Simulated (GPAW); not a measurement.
# Quasiparticle gap of Na3P (P6_3/mmc) in GPAW, part 2 of 2

How does a plane-wave GW calculation on Na3P (P6_3/mmc) run from the first input to the gap?

GPAW 26.7.0; LDA and many-body steps on it, plane waves. Known limits of the many-body steps: not at the basis limit; coarse k mesh.

So far. Step 2 (Ground state): The gap is direct, at Γ. Step 3 (Bands along the symmetry lines): The gap is 0.334 eV, as in the run before at this level.

## Step 4: Empty states on the mesh, 3×3×1 mesh, 645 bands

Level of this step: DFT, LDA, plane waves, PAW (GPAW).

The sums over transitions need many empty states on a uniform mesh; this step solves for them.

run.py reads:

```python
import json
import numpy as np
from gpaw.mpi import world
from gpaw import GPAW

calc = GPAW('gs.gpw').fixed_density(kpts={'size': (3, 3, 1), 'gamma': True},
    parallel={'domain': 1, 'band': 1},
    txt='nscf.txt')
calc.diagonalize_full_hamiltonian(nbands=645)
calc.write('full.gpw', mode='all')
res = {}
kpts = calc.get_ibz_k_points()
res['kpts'] = kpts
res['eigenvalues'] = [calc.get_eigenvalues(kpt=k) for k in range(len(kpts))]
res['n_electrons'] = calc.get_number_of_electrons()

if world.rank == 0:
    with open('result.json', 'w') as f:
        json.dump(res, f, default=lambda x: x.tolist())
```

Started as:

```
> mpirun -n 3 gpaw python run.py
```

Numbers of over 12 decimals in the logs are rounded to 6 here.

Log:

```text
Diagonalizing LCAO Hamiltonian
Converting LCAO to pw mode
convergence criteria:
- Maximum integral of absolute [eigenst]ate change: 4e-08 eV^2 / valence electron
maximum number of iterations: 100

SCF iterations
|iter     |     time |      energy | eigst |  dens |
|iter:   1|  |             | +0.06 |       |
|iter:   2|  |             | -1.42 |       |
|iter:   3|  |             | -2.74 |       |
[...]
|iter:   9|  |             | -6.75 |       |
|iter:  10|  |             | -7.35 |       |
|iter:  11|  |             | -7.61c|       |
SCF steps: 11
  __  _  _
 | _ |_)|_||  |
 |__||  | ||/\| - 26.7.0

Input parameters:
  mode=PW(ecut=450.000000),
  convergence={'density': 1e-06, 'bands': -3},
  gpts=array([25, 25, 45]),
  kpts=MonkhorstPack(size=(3, 3, 1), gamma=True),
  maxiter=100,
  nbands=36,
  occupations=Occupations(name='fermi-dirac', width=0.001, fixmagmom=False),
  parallel={'domain': 1, 'band': 1},
  xc=XC(name='LDA')
Matrix size: 4129x4129
# Writing to full.gpw (mode='all')
  [... matrices ...]

timing:  # [seconds]
  Total: 62.894  # ━━━━━━━━━━━━━━━━━━━━━━━━━━━━━━━━━━━━━━━━━━━━━━━━━━━━━━━━━━
```

Run time: 68 s. Hardware: 3 MPI ranks of Arm Neoverse V1, shared host; peak memory 3.8 GiB.

Numbers from this step:

```yaml
gap: 0.3344 eV
k_of_the_valence_top: 0, 0, 0
k_of_the_conduction_bottom: 0, 0, 0
least_direct_gap: 0.3344 eV
k_points_computed: 3
lowest_point_of_the_top_converged_band_above_the_valence_top: 120.7132 eV
```

On this mesh the gap is 0.334 eV.

## Step 5: Screening and self-energy, 3×3×1 mesh, 295 bands, screening to 78 eV

Now the one-shot GW correction: screening in the RPA, then the self-energy of the levels asked for.

This step: G0W0 on LDA, plane waves, PAW.

run.py reads:

```python
import json
import numpy as np
from gpaw.mpi import world
from gpaw.response.g0w0 import G0W0

gw = G0W0('full.gpw',
    filename='gw',
    kpts=[0],
    bands=(24, 28),
    ecut=78,
    nbands=295,
    integrate_gamma='WS',
    ppa=True)
gw.calculate()
res = {mode: {k: v for k, v in r.items() if k != 'sigma_eskwn'}
       for mode, r in gw.all_results.items()}

if world.rank == 0:
    with open('result.json', 'w') as f:
        json.dump(res, f, default=lambda x: x.tolist())
```

Started as:

```
> mpirun -n 4 gpaw python run.py
```

Log:

```text
Using integrator: PointIntegrator
FrequencyGridDescriptor(from 0.000+0.000j to 0.000+27.211j eV, 2 points)
Nonperiodic BCs:  [False False False]
Using integrator: PointIntegrator
FrequencyGridDescriptor(from 0.000+0.000j to 0.000+27.211j eV, 2 points)
Nonperiodic BCs:  [False False False]
  ___  _ _ _
 |   || | | |
 | | || | | |
 |__ ||_____|
 |___|

BZ k-points: Symmetries present (total): 12

  [... matrices ...]
9 k-points: 3 x 3 x 1 Monkhorst-Pack grid
3 k-points in the irreducible part of the Brillouin zone
       k-points in crystal coordinates                weights
   0:     0.00000000    0.00000000    0.00000000          1/9
   1:     0.33333333    0.00000000    0.00000000          6/9
   2:     0.33333333    0.33333333    0.00000000          2/9

Distributing spins, k-points and bands (1 x 1 x 4) over 4 processes
Number of blocks: 1

Quasi particle states:
k-points (IBZ indices): [0]
Band range: (24, 28)
  [... matrices ...]
Computational parameters:
Plane wave cut-off: 78 eV
Number of bands: 295
Coulomb cutoff: None
Broadening: 0.1 eV

fxc modes: GW
Kernel: RPA
Using Godby-Needs plasmon-pole approximation:
  Fitting energy: i*E0, E0 = 1.000 Hartree
Summing all q:

Calculating screened Coulomb potential
No Coulomb truncation
FrequencyGridDescriptor(from 0.000+0.000j to 0.000+27.211j eV, 2 points)
Removing empty qpoint cache files...

Calculating chi0 body with:
    Ground state adapter containing:
    Number of spins: 1
    Number of kpoints: 9
    Number of irreducible kpoints: 3
    Number of completely occupied states: 26
    Number of partially occupied states: 26
    Occupied states memory: 11.157990 M / cpu

    Linear response parametrization:
    q_c: [0.0, 0.0, 0.0]
    Number of frequency points: 2
    Planewave cutoff: 78.0
    Number of bands: 295
    Number of planewaves: 301
    Broadening (eta): 1e-06
    comm.size: 4
    kncomm.size: 4
    blockcomm.size: 1

    Memory estimate of potentially large arrays:
        chi0_wGG: 2.764923 M / cpu
Integrating chi0 body.

Symmetries of q_c:
    Direct symmetries (Uq -> q): 12
    Indirect symmetries (TUq -> q): 0
In total 12 allowed symmetries.

  [... matrices ...]
3 groups of equivalent kpoints. 66.666667% reduction.

Integral kind: response function
Integrating chi0 head and wings.

Symmetries of q_c:
    Direct symmetries (Uq -> q): 12
    Indirect symmetries (TUq -> q): 0
In total 12 allowed symmetries.

  [... matrices ...]
3 groups of equivalent kpoints. 66.666667% reduction.

Integral kind: response function wings

Calculating chi0 body with:
    Ground state adapter containing:
    Number of spins: 1
    Number of kpoints: 9
    Number of irreducible kpoints: 3
    Number of completely occupied states: 26
    Number of partially occupied states: 26
    Occupied states memory: 11.157990 M / cpu

[... the further q-points ...]

Results:
f:      Occupation numbers
eps:     KS-eigenvalues [eV]
vxc:     KS vxc [eV]
exx:     Exact exchange [eV]
sigma:   Self-energies [eV]
dsigma:  Self-energy derivatives
Z:       Renormalization factors
qp:      QP-energies [eV]

k-point 0 (0): (0.000, 0.000, 0.000)                GW
band       f     eps     vxc     exx   sigma  dsigma       Z      qp
                                                                   GW
  24   1.000   1.002 -12.122 -14.129   1.568  -0.375   0.727   0.683
  25   1.000   1.002 -12.122 -14.129   1.568  -0.375   0.727   0.683
  26   0.000   1.336  -9.025  -5.603  -3.170  -0.302   0.768   1.530
  27   0.000   3.291  -9.739  -5.552  -3.676  -0.299   0.770   3.685
```

It took 32 s on 4 MPI ranks; peak memory 1.6 GiB; 2.1 min of CPU time.

This step gave:

| Property | Result |
| --- | --- |
| G0W0 gap on the points computed | 0.8467 eV |
| least direct G0W0 gap on the computed points | 0.8467 eV |
| Z at the valence top | 0.7270 |
| Z at the conduction bottom | 0.7680 |
| starting gap on the mesh | 0.3344 eV |
| k of the valence top | 0, 0, 0 |
| k of the conduction bottom | 0, 0, 0 |

The gap on the mesh goes from 0.33 eV to 0.85 eV, a correction of +0.51 eV.

Limits: finite bands, cutoff and mesh; coarse k mesh. v1 is the top filled band, c1 the lowest empty one. The levels before and after the correction (eV, zero at the valence-band top of each column):

```tsv
	conduction bottom	valence top
Kohn-Sham	0.33	0.00
G0W0	0.85	0.00
```

```tsv
	level	energy (eV)
Kohn-Sham	Γ v2-v1	0.000
Kohn-Sham	Γ c1	0.334
Kohn-Sham	Γ c2	2.290
G0W0	Γ v2-v1	0.000
G0W0	Γ c1	0.847
G0W0	Γ c2	3.002
```

## Step 6: Where the time went

Times are wall times on the hardware named with each run, good to a factor of about two.

```tsv
step	time	share	memory (GiB)
ground state	20 s	13 %	0.86
bands along the symmetry lines	34 s	22 %	1.1
empty states on the mesh	68 s	44 %	3.8
screening and self-energy	32 s	21 %	1.6
```

## Step 7: Summary of results

```yaml
lda_gap: 0.33 eV, direct
g0w0_gap_on_the_mesh: 0.85 eV
gw_settings: 3×3×1 mesh, 295 bands, screening to 78 eV, Godby-Needs plasmon pole
known_limits: not at the basis limit; coarse k mesh
```

What this shows: G0W0 moves the gap on the mesh from 0.33 eV to 0.85 eV (+0.51 eV), with Z of 0.73 and 0.77 at the edges. Only 1 of the mesh's irreducible points was corrected, so a valley elsewhere could overtake. The dearest step here is «empty states on the mesh». Bands and cutoff are finite, so the gap is not at the basis limit. The miss can reach some tenths of an eV and take either sign; the mesh is an error of its own. These stock PAW sets were not made for GW. In the G0W0 run levels were corrected at 1 k point alone, so a gap called «on the mesh» is the least over those, and an edge elsewhere would be missed. The 3×3×1 mesh is coarse for this cell, which bears on the long-range parts of exchange and screening. Mesh or cutoff lie under what a gap needs, so these runs test behaviour and cost; their gaps are not to be quoted.

[Paths, hosts, dates, memory and timing lines, banners, echoed tables and standing remarks are left out of the program output.]

[Logs are printed without paths, hosts, clocks, repeated set-up lines and the standing remarks that a program may print on its own settings, such as how far it seeks lower states.]

[Runs of the session that timed out or met a known fault of the program may be left out.]

[Hosts, paths, dates, database ids (printed as entryN), source tags and the programs' standing remarks are cut or masked in the printed files.]
